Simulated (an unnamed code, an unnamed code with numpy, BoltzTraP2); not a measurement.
## Strain and the band edges of BaS

Aim: how do the band edges of BaS move and split under small strains? The cell was relaxed beforehand at this level; its volume lies 2.0 % over that of the starting entry.

Program: the unnamed code. Level of theory: DFT PBE, scalar-relativistic, plane waves, PAW. Results are calculated unless marked as measured.

Report form: the programs' logs are mostly left out.

### 1. Set-up

The structure is cubic, space group Fm-3m (No. 225). Conventional cell: a = 6.429 Å, b = 6.429 Å, c = 6.429 Å, α = 90.00°, β = 90.00°, γ = 90.00°. Ba has 6 S at 3.21 Å nearest. Nearest to S lie 6 Ba at 3.21 Å. Farther neighbours and most contacts between anions are not listed.

### 2. Tighter thresholds

The runs that follow take small differences, which need a base closer to rest than an ordinary relaxation gives.

Contents of input.yaml:

```yaml
crystal:
  lattice:
    - [0.0, 3.2143927454, 3.2143927454]
    - [3.2143927454, 0.0, 3.2143927454]
    - [3.2143927454, 3.2143927454, 0.0]
  atoms:
    - { symbol: Ba, position: [0.0, 0.0, 0.0] }
    - { symbol: S, position: [0.5, 0.5, 0.5] }
kpoints:
  mp_grid: { grid: [8, 8, 8] }
hamiltonian:
  xc: pbe
scf:
  occupations: { method: fixed }
output:
  forces: true
  stress: true
  eigenvalues: true
relax:
  adjacent_minimum: "off"
  f_tol: 0.001
  max_steps: 60
  cell: { stress_tol: 0.01 }
```

Run with:

```
dft run input.yaml --threads 2 --pin off --max-ram 5120MiB --backend cpu --events-out ev --progress --plain --runs-dir out
```

It took 2.2 s on 2 threads of Intel Xeon Platinum 8259CL at 2.50GHz (Skylake/Cascade Lake), shared host; peak memory 0.4 GiB.

Little changed from the start: no atom moved by 0.005 Å and no cell edge by 0.1 %.

Numbers from this step:

```yaml
free_energy: -6855.8642 eV
pressure: -0.007299 GPa
energy_per_atom: -3427.9321 eV
volume_per_atom: 33.21 Å³
vbm_k: 0, 0, 0
cbm_k: 0, -0.5, -0.5
gap_on_the_ground_state_mesh: 2.234 eV
direct_gap_on_the_ground_state_mesh: 2.350 eV
```

### 3. Effective masses

The curvature is taken from levels at small steps around each extremum, in 13 directions and at two step lengths.

input.yaml, the sections that differ from step 2:

```yaml
scf:
  occupations: { method: gaussian, width: 0.01 }
  n_extra_bands: 8
output:
  eigenvalues: true
  eigenstates:
    kpoints:
      - [0.0, -0.5, -0.5]
      - [0.0, -0.495907308, -0.495907308]
      - [0.004092692, -0.5, -0.495907308]
      - [0.004092692, -0.495907308, -0.5]
      - [0.00289397, -0.49710603, -0.49421206]
      - [-0.00289397, -0.49710603, -0.5]
      - [0.00289397, -0.49421206, -0.49710603]
      - [-0.00289397, -0.5, -0.49710603]
      [... 151 more points cut here ...]
checkpoint:
  read: start.run
  write: ck
  compress: false
  write_wavefunctions: false
  write_every: 100000
# crystal, kpoints, hamiltonian: as in step 2
# relax: removed
```

Elapsed: 3.6 s, on 2 threads; peak memory 0.4 GiB; 6.8 s of CPU time.

Numbers from this step:

```yaml
gap: 2.234 eV
least_direct_gap_at_the_extrema: 2.350 eV
```

Principal masses from central differences at 0.008 and 0.03 1/Å; none where several bands meet, where no mass tensor could be fitted or where the gap at the point is too small for a parabola. Band extrema:

```tsv
band	point	k1	k2	k3	valleys in the zone	degeneracy	E - E_VBM (eV)	direct gap there (eV)	m1 (m_e)	m2 (m_e)	m3 (m_e)	DOS mass of one valley (m_e)	conductivity mass (m_e)	non-parabolicity (1/eV)
conduction	X	0	-0.5	-0.5	3	1	2.234	2.35	0.339	0.339	1.3	0.531	0.45	-
valence	Γ	0	0	0	1	3	0	3.592	-	-	-	-	-	-
valence	X	0	-0.5	-0.5	3	2	-0.1161	2.35	-	-	-	-	-	-
```

The refined gap is 2.234 eV, within a few meV of the value on the ground-state mesh. The valence top is threefold here, which spin–orbit coupling would split.

### 4. Strained cell: uniform, +0.5 %

Uniform scaling of the cell gives the volume potentials and the stiffness against it.

The cell differs from the one that the last finished run ended in (a 4.546 → 4.569 Å, b 4.546 → 4.569 Å, c 4.546 → 4.569 Å).

Contents of input.yaml:

```yaml
crystal:
  lattice:
    - [0.0, 3.2304647091, 3.2304647091]
    - [3.2304647091, 0.0, 3.2304647091]
    - [3.2304647091, 3.2304647091, 0.0]
  atoms:
    - { symbol: Ba, position: [0.0, 0.0, 0.0] }
    - { symbol: S, position: [0.5, 0.5, 0.5] }
kpoints:
  mp_grid: { grid: [6, 6, 6] }
hamiltonian:
  xc: pbe
scf:
  occupations: { method: gaussian, width: 0.01 }
  n_extra_bands: 8
output:
  forces: true
  stress: true
  eigenvalues: true
  eigenstates:
    kpoints: [[0.0, 0.5, 0.5], [0.5, 0.0, 0.5], [0.5, 0.5, 0.0], [0.0, 0.0, 0.0]]
  write_potential: true
  volumetric_format: npy
```

Elapsed: 1.1 s, on 2 threads; peak memory 0.38 GiB.

From the run's Fermi level; bands 1 to 8 are filled. Levels at the listed points:

```tsv
k1	k2	k3	band 6 (eV)	band 7 (eV)	band 8 (eV)	band 9 (eV)	band 10 (eV)	band 11 (eV)
0	0.5	0.5	-1.615	-1.251	-1.251	1.127	4.78	4.803
0.5	0	0.5	-1.615	-1.251	-1.251	1.127	4.78	4.803
0.5	0.5	0	-1.615	-1.251	-1.251	1.127	4.78	4.803
0	0	0	-1.127	-1.127	-1.127	2.391	2.825	2.825
```

The pressure is -0.61 GPa.

The run ends at a pressure of -0.61 GPa.

### 5. Strained cell: uniform, -0.5 %

The same strain reversed: the difference of the two runs gives the linear term.

The cell differs from the one that the last finished run ended in (a 4.569 → 4.523 Å, b 4.569 → 4.523 Å, c 4.569 → 4.523 Å).

Edit input.yaml of step 4 so:

```diff
@@ -2,5 +2,5 @@
   lattice:
-    - [0.0, 3.2304647091, 3.2304647091]
-    - [3.2304647091, 0.0, 3.2304647091]
-    - [3.2304647091, 3.2304647091, 0.0]
+    - [0.0, 3.1983207817, 3.1983207817]
+    - [3.1983207817, 0.0, 3.1983207817]
+    - [3.1983207817, 3.1983207817, 0.0]
   atoms:
```

Wall time 1.1 s (2 threads); peak memory 0.37 GiB; 1.8 s of CPU time.

From the run's Fermi level; bands 1 to 8 are filled. Levels at the listed points:

```tsv
k1	k2	k3	band 6 (eV)	band 7 (eV)	band 8 (eV)	band 9 (eV)	band 10 (eV)	band 11 (eV)
0	0.5	0.5	-1.558	-1.214	-1.214	1.106	4.908	4.987
0.5	0	0.5	-1.558	-1.214	-1.214	1.106	4.908	4.987
0.5	0.5	0	-1.558	-1.214	-1.214	1.106	4.908	4.987
0	0	0	-1.106	-1.106	-1.106	2.562	2.859	2.859
```

The pressure is 0.64 GPa.

The run ends at a pressure of 0.64 GPa.

### 6. Strained cell: along z, +0.5 %

A stretch along z lowers the symmetry: it can split degenerate edges and shift valleys on the z axis against those on x and y.

The cell differs from the one that the last finished run ended in (a 4.523 → 4.557 Å, b 4.523 → 4.557 Å, c 4.523 → 4.546 Å).

Edit input.yaml of step 5 so:

```diff
@@ -2,5 +2,5 @@
   lattice:
-    - [0.0, 3.1983207817, 3.1983207817]
-    - [3.1983207817, 0.0, 3.1983207817]
-    - [3.1983207817, 3.1983207817, 0.0]
+    - [0.0, 3.2143927454, 3.2304647091]
+    - [3.2143927454, 0.0, 3.2304647091]
+    - [3.2143927454, 3.2143927454, 0.0]
   atoms:
```

It took 1.5 s on 2 threads; peak memory 0.4 GiB; 2.8 s of CPU time.

From the run's Fermi level; bands 1 to 8 are filled. Levels at the listed points:

```tsv
k1	k2	k3	band 6 (eV)	band 7 (eV)	band 8 (eV)	band 9 (eV)	band 10 (eV)	band 11 (eV)
0	0.5	0.5	-1.591	-1.252	-1.235	1.117	4.816	4.871
0.5	0	0.5	-1.591	-1.252	-1.235	1.117	4.816	4.871
0.5	0.5	0	-1.615	-1.235	-1.235	1.12	4.829	4.845
0	0	0	-1.131	-1.117	-1.117	2.444	2.812	2.846
```

At this level the gap is 2.23 eV on the k-mesh of the self-consistent run, which can miss the band edges.

### 7. Strained cell: along z, -0.5 %

The cell differs from the one that the last finished run ended in (a 4.557 → 4.534 Å, b 4.557 → 4.534 Å, γ 59.8 → 60.2°).

Edit input.yaml of step 6 so:

```diff
@@ -2,4 +2,4 @@
   lattice:
-    - [0.0, 3.2143927454, 3.2304647091]
-    - [3.2143927454, 0.0, 3.2304647091]
+    - [0.0, 3.2143927454, 3.1983207817]
+    - [3.2143927454, 0.0, 3.1983207817]
     - [3.2143927454, 3.2143927454, 0.0]
```

The job ended after 1.5 s (2 threads; peak memory 0.4 GiB; 2.8 s of CPU time).

From the run's Fermi level; bands 1 to 8 are filled. Levels at the listed points:

```tsv
k1	k2	k3	band 6 (eV)	band 7 (eV)	band 8 (eV)	band 9 (eV)	band 10 (eV)	band 11 (eV)
0	0.5	0.5	-1.59	-1.236	-1.218	1.111	4.852	4.926
0.5	0	0.5	-1.59	-1.236	-1.218	1.111	4.852	4.926
0.5	0.5	0	-1.565	-1.236	-1.236	1.107	4.877	4.915
0	0	0	-1.122	-1.122	-1.107	2.499	2.833	2.833
```

The run ends at a pressure of 0.21 GPa.

### 8. Strained cell: shear along [111], +0.5 %

A shear along [111] gives the trigonal potential and C44.

The cell differs from the one that the last finished run ended in (a 4.534 → 4.569 Å, b 4.534 → 4.569 Å, c 4.546 → 4.569 Å, α 59.9 → 59.3°, β 59.9 → 59.3°, γ 60.2 → 59.3°).

input.yaml, the sections that differ from step 7:

```yaml
crystal:
  lattice:
    - [0.0321439275, 3.2304647091, 3.2304647091]
    - [3.2304647091, 0.0321439275, 3.2304647091]
    - [3.2304647091, 3.2304647091, 0.0321439275]
  atoms:
    - { symbol: Ba, position: [0.0, 0.0, 0.0] }
    - { symbol: S, position: [0.5, 0.5, 0.5] }
# kpoints, hamiltonian, scf, output: as in step 7
```

Run time: 1.7 s. Hardware: 2 threads; peak memory 0.41 GiB.

From the run's Fermi level; bands 1 to 8 are filled. Levels at the listed points:

```tsv
k1	k2	k3	band 6 (eV)	band 7 (eV)	band 8 (eV)	band 9 (eV)	band 10 (eV)	band 11 (eV)
0	0.5	0.5	-1.594	-1.252	-1.225	1.11	4.847	4.873
0.5	0	0.5	-1.594	-1.252	-1.225	1.11	4.847	4.873
0.5	0.5	0	-1.594	-1.252	-1.225	1.11	4.847	4.873
0	0	0	-1.146	-1.11	-1.11	2.458	2.768	2.875
```

The run ends at a pressure of -0.01 GPa.

### 9. Strained cell: shear along [111], -0.5 %

The opposite sign, so that central differences cancel the even orders.

The cell differs from the one that the last finished run ended in (a 4.569 → 4.523 Å, b 4.569 → 4.523 Å, c 4.569 → 4.523 Å, α 59.3 → 60.7°, β 59.3 → 60.7°, γ 59.3 → 60.7°).

input.yaml, the sections that differ from step 8:

```yaml
crystal:
  lattice:
    - [-0.0321439275, 3.1983207817, 3.1983207817]
    - [3.1983207817, -0.0321439275, 3.1983207817]
    - [3.1983207817, 3.1983207817, -0.0321439275]
  atoms:
    - { symbol: Ba, position: [0.0, 0.0, 0.0] }
    - { symbol: S, position: [0.5, 0.5, 0.5] }
# kpoints, hamiltonian, scf, output: as in step 8
```

The job ended after 1.6 s (2 threads; peak memory 0.4 GiB; 2.8 s of CPU time).

From the run's Fermi level; bands 1 to 8 are filled. Levels at the listed points:

```tsv
k1	k2	k3	band 6 (eV)	band 7 (eV)	band 8 (eV)	band 9 (eV)	band 10 (eV)	band 11 (eV)
0	0.5	0.5	-1.6	-1.258	-1.23	1.105	4.842	4.867
0.5	0	0.5	-1.6	-1.258	-1.23	1.105	4.842	4.867
0.5	0.5	0	-1.6	-1.258	-1.23	1.105	4.842	4.867
0	0	0	-1.139	-1.139	-1.105	2.457	2.789	2.789
```

The run ends at a pressure of -0.01 GPa.

### 10. Deformation potentials

Levels of different cells share no zero. Differences between bands need none; single edges are taken against the potential at the nuclei and a deep semicore band.

This step: DFT PBE, scalar-relativistic, plane waves, PAW (unnamed code with numpy post-processing).

Numbers from this step:

```
bulk modulus                            : 41.8 GPa
conduction volume potential             : 5.087 eV, from the deepest semicore band
valence volume potential                : 3.717 eV, from the deepest semicore band
C11                                     : 89.8 GPa
C12                                     : 17.7 GPa
C44                                     : 18.7 GPa
shear deformation potential b           : -0.94 eV (Bir-Pikus, valence band at Γ)
shear deformation potential d           : -1.35 eV (Bir-Pikus, valence band at Γ)
Ξu of the X valleys                     : 0.656 eV, Herring-Vogt Xi_u of that conduction valley
effective acoustic potentials           : 5.11, 4.37 eV, electrons and holes, as the scattering model takes them: the volume part, with a shear part where a uniaxial potential or b and d were obtained; below cubic symmetry the r.m.s. over the strain directions that were run, each counted once
volume deformation potential of the gap : 1.37 eV, dE_gap/dlnV
pressure coefficient of the gap         : -32.8 meV/GPa
```

Central differences at +-0.005; hydro per unit volume strain; trig: xy = yz = xz; mean over a degenerate set; potential at the nuclei: smooth potential under a Gaussian of 0.2 Å, mean over atoms; neither reference gives absolute potentials. Deformation, by row:

```tsv
strain	band	point	kx (Å⁻¹)	ky (Å⁻¹)	kz (Å⁻¹)	dE/d(strain), from the electrostatic potential at the nuclei (eV)	the same from the deepest semicore band (eV)	lowest branch less the mean (eV)	highest branch less the mean (eV)
hydro	conduction	X	-0.977	0	0	3.779	5.087	-	-
hydro	valence	Γ	0	0	0	2.41	3.717	0	0
zz	conduction	X	-0.977	0	0	3.552	4.871	-	-
zz	conduction	X	0	0	-0.977	4.208	5.528	-	-
zz	valence	Γ	0	0	0	2.408	3.728	-1.881	0.94
trig	conduction	X	-0.977	0	0	-0.011	-0.003	-	-
trig	valence	Γ	0	0	0	-0.002	0.006	-4.677	2.338
```

One per cent more volume, by uniform scaling, moves the gap of 2.23 eV by +14 meV.

### 11. Summary of results

| Quantity | Value |
| --- | --- |
| bulk modulus | 41.8 GPa |
| conduction volume potential | 5.087 eV, from the deepest semicore band |
| valence volume potential | 3.717 eV, from the deepest semicore band |
| C11 | 89.8 GPa |
| C12 | 17.7 GPa |
| C44 | 18.7 GPa |
| shear deformation potential b | -0.94 eV (Bir-Pikus, valence band at Γ) |
| shear deformation potential d | -1.35 eV (Bir-Pikus, valence band at Γ) |
| Ξu of the X valleys | 0.656 eV, Herring-Vogt Xi_u of that conduction valley |
| effective acoustic potentials | 5.11, 4.37 eV, electrons and holes, as the scattering model takes them: the volume part, with a shear part where a uniaxial potential or b and d were obtained; below cubic symmetry the r.m.s. over the strain directions that were run, each counted once |
| volume deformation potential of the gap | 1.37 eV, dE_gap/dlnV |
| pressure coefficient of the gap | -32.8 meV/GPa |

In words: The gap changes by 1.37 eV per unit of uniform volume strain, and by -33 meV per GPa of hydrostatic pressure. Uniform shrinking of the cell narrows the gap. Differences between bands need no reference. Shifts of a single edge depend on the reference, and neither one used here is absolute. Spin–orbit coupling is left out, which can shift and split bands of the heavier elements.

[Launcher and loader lines and one remark on files are left out of these logs.]

[Logs are printed without paths, hosts, clocks, repeated set-up lines and the standing remarks that a program may print on its own settings, such as how far it seeks lower states.]

[Hosts, paths, dates, database ids (printed as entryN), source tags and the programs' standing remarks are cut or masked in the printed files.]
